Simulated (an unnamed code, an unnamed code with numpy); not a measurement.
# BaTiO3: deformation potentials from strained cells, part 2 of 2

What does a small strain do to the gap and valleys of BaTiO3? The cell was relaxed beforehand at this level; its volume lies 1.1 % under that of the starting entry.

unnamed code; DFT PBEsol, scalar-relativistic, plane waves, PAW; PAW set soft_1.

So far. Step 5 (Strained cell: uniform, -0.5 %): The pressure is 1.96 GPa.

## (8) Strained cell: along z, +0.5 %

A stretch along z gives the potentials and stresses for that axis.

The cell differs from the one that the last finished run ended in (a 3.979 → 3.996 Å, b 3.979 → 3.996 Å; other edges change by under 0.2 %).

File input.yaml:

```yaml
crystal:
  lattice:
    - [2.8172912204, 1.6265638445, 2.3198737679]
    - [-2.8172912204, 1.6265638445, 2.3198737679]
    - [0.0, -3.253127689, 2.3198737679]
  atoms:
    - { symbol: Ba, position: [-0.0023408898, -0.0023408898, -0.0023408898] }
    - { symbol: Ti, position: [0.4866226436, 0.4866226436, 0.4866226436] }
    - { symbol: O, position: [0.5095607717, 0.5095607717, 0.0157967029] }
    - { symbol: O, position: [0.0157967029, 0.5095607717, 0.5095607717] }
    - { symbol: O, position: [0.5095607717, 0.0157967029, 0.5095607717] }
kpoints:
  mp_grid: { grid: [6, 6, 6] }
hamiltonian:
  xc: pbesol
  pseudopotentials: { kind: paw, paw: { folder: soft_1 }, xc_functional: pbe }
scf:
  occupations: { method: gaussian, width: 0.01 }
  n_extra_bands: 8
output:
  forces: true
  stress: true
  eigenvalues: true
  eigenstates: { kpoints: [[0.0, 0.0, 0.0], [0.5, 0.5, 0.5]] }
  write_potential: true
  volumetric_format: npy
basis:
  ecutwfc: 600.0
relax:
  adjacent_minimum: "off"
  f_tol: 0.002
  max_steps: 30
```

Started as:

```bash
> dft run input.yaml --threads 4 --pin off --max-ram 16384MiB --backend cpu --events-out ev --progress --plain --runs-dir out
```

Numbers of over 12 decimals in the logs are rounded to 6 here.

Log:

```text
[...]
Crystal: 5 atoms, lattice volume = 63.785 Å³
Basis set: ecut = 600 eV, 2103 PW (Γ), exchange–correlation on 64×64×64 points (8 copies of the dense FFT grid, shifted against one another)
Bands: 28, of which v1, the nominal top of the filled ones, is band 20 counted from 1 (19 counted from 0)
Symmetry: 6 space group operations
[...]
--- Relaxed structure (7 steps of the walk, 6 accepted, 0 SCFs on fresh bases) ---
  F+E_penalty+E_count = -10027.65854474 eV   max|allowed force component| = 1.850e-5 eV/Å
  atoms:
    - { symbol: Ba, position: [-0.00284845, -0.00284845, -0.00284845] }
    - { symbol: Ti, position: [0.485680, 0.485680, 0.485680] }
    - { symbol: O, position: [0.509944, 0.509944, 0.016480] }
    - { symbol: O, position: [0.016480, 0.509944, 0.509944] }
    - { symbol: O, position: [0.509944, 0.016480, 0.509944] }
[key lines of the parts left out:]
SCF converged after 6 iterations
Free energy (F): -10027.658545 eV
Fermi energy:    11.324420 eV
P = ⅓ Tr σ = -0.5360 GPa (-5.360 kbar)
```

The job ended after 17 s (4 threads of Arm Neoverse V1, shared host; peak memory 0.41 GiB).

From the run's Fermi level; bands 1 to 20 are filled. Levels at the listed points:

```tsv
k1	k2	k3	band 18 (eV)	band 19 (eV)	band 20 (eV)	band 21 (eV)	band 22 (eV)	band 23 (eV)
0	0	0	-1.659	-1.5	-1.5	1.182	1.182	1.356
0.5	0.5	0.5	-1.194	-1.194	-1.182	3.229	3.36	3.36
```

## (9) Strained cell: along z, -0.5 %

The same strain reversed: the difference of the two runs gives the linear term.

The cell differs from the one that the last finished run ended in (a 3.996 → 3.982 Å, b 3.996 → 3.982 Å, c 3.996 → 3.982 Å, α 89.7 → 90.1°, β 89.7 → 90.1°, γ 89.7 → 90.1°).

Changes to input.yaml since step 8:

```diff
@@ -2,5 +2,5 @@
   lattice:
-    - [2.8172912204, 1.6265638445, 2.3198737679]
-    - [-2.8172912204, 1.6265638445, 2.3198737679]
-    - [0.0, -3.253127689, 2.3198737679]
+    - [2.8172912204, 1.6265638445, 2.2967904468]
+    - [-2.8172912204, 1.6265638445, 2.2967904468]
+    - [0.0, -3.253127689, 2.2967904468]
   atoms:
```

Log:

```text
[...]
Crystal: 5 atoms, lattice volume = 63.150 Å³
Basis set: ecut = 600 eV, 2103 PW (Γ), exchange–correlation on 64×64×64 points (8 copies of the dense FFT grid, shifted against one another)
Bands: 28, of which v1, the nominal top of the filled ones, is band 20 counted from 1 (19 counted from 0)
Symmetry: 6 space group operations
[...]
--- Relaxed structure (8 steps of the walk, 6 accepted, 0 SCFs on fresh bases) ---
  F+E_penalty+E_count = -10027.65847795 eV   max|allowed force component| = 2.985e-5 eV/Å
  atoms:
    - { symbol: Ba, position: [-0.001874, -0.001874, -0.001874] }
    - { symbol: Ti, position: [0.487558, 0.487558, 0.487558] }
    - { symbol: O, position: [0.509202, 0.509202, 0.015112] }
    - { symbol: O, position: [0.015112, 0.509202, 0.509202] }
    - { symbol: O, position: [0.509202, 0.015112, 0.509202] }
[key lines of the parts left out:]
SCF converged after 6 iterations
Free energy (F): -10027.658478 eV
Fermi energy:    11.443457 eV
P = ⅓ Tr σ = 0.5825 GPa (5.825 kbar)
```

Elapsed: 20 s, on 4 threads; peak memory 0.4 GiB; 77 s of CPU time.

From the run's Fermi level; bands 1 to 20 are filled. Levels at the listed points:

```tsv
k1	k2	k3	band 18 (eV)	band 19 (eV)	band 20 (eV)	band 21 (eV)	band 22 (eV)	band 23 (eV)
0	0	0	-1.528	-1.433	-1.433	1.138	1.138	1.264
0.5	0.5	0.5	-1.161	-1.161	-1.138	3.284	3.407	3.407
```

## (10) Deformation potentials

Levels of different cells share no zero. Differences between bands need none; single edges are taken against the potential at the nuclei and a deep semicore band.

This step: DFT PBEsol, scalar-relativistic, plane waves, PAW; PAW set soft_1 (unnamed code with numpy post-processing).

This step gave:

| Item | Value |
| --- | --- |
| modulus for uniform scaling (Voigt) | 123.5 GPa |
| conduction volume potential | 5.969 eV, from the deepest semicore band |
| valence volume potential | -0.387 eV, from the deepest semicore band |
| longitudinal constants | 266.5, 266.5, 249.9 GPa, along x, y and z of the run's Cartesian frame, ions relaxed |
| bulk modulus | 122.6 GPa |
| volume deformation potential of the gap | 6.356 eV, dE_gap/dlnV |

Central differences at +-0.005; hydro per unit volume strain; mean over a degenerate set; potential at the nuclei: smooth potential under a Gaussian of 0.2 Å, mean over atoms; neither reference gives absolute potentials; axial rows are left out, since a level close to the edge can cross it under strain. Deformation, by row:

```tsv
strain	band	point	kx (Å⁻¹)	ky (Å⁻¹)	kz (Å⁻¹)	dE/d(strain), from the electrostatic potential at the nuclei (eV)	the same from the deepest semicore band (eV)	lowest branch less the mean (eV)	highest branch less the mean (eV)
hydro	conduction	Γ	0	0	0	7.296	5.969	0	0
hydro	valence	T	0	0	-1.361	0.939	-0.387	-	-
```

One per cent more volume, by uniform scaling, moves the gap of 2.32 eV by +64 meV.

## (11) Results

```yaml
modulus_for_uniform_scaling_voigt: 123.5 GPa
conduction_volume_potential: 5.969 eV, from the deepest semicore band
valence_volume_potential: -0.387 eV, from the deepest semicore band
longitudinal_constants: 266.5, 266.5, 249.9 GPa, along x, y and z of the run's Cartesian frame, ions relaxed
bulk_modulus: 122.6 GPa
volume_deformation_potential_of_the_gap: 6.356 eV, dE_gap/dlnV
```

In words: The gap changes by 6.36 eV per unit of uniform volume strain; no pressure coefficient is given, since the simple scheme used here fails for monoclinic and triclinic cells, for very soft cells and where levels near the edge can cross. Uniform shrinking of the cell narrows the gap. Differences between bands need no reference. Shifts of a single edge depend on the reference, and neither one used here is absolute. Spin–orbit coupling is left out, which can shift and split bands of the heavier elements. The PAW files were made for PBE, whichever functional acts on the valence electrons.

[Launcher and loader lines and one remark on files are left out of these logs.]

[Logs are printed without paths, hosts, clocks, repeated set-up lines and the standing remarks that a program may print on its own settings, such as how far it seeks lower states.]

[Hosts, paths, dates, database ids (printed as entryN), source tags and the programs' standing remarks are cut or masked in the printed files.]
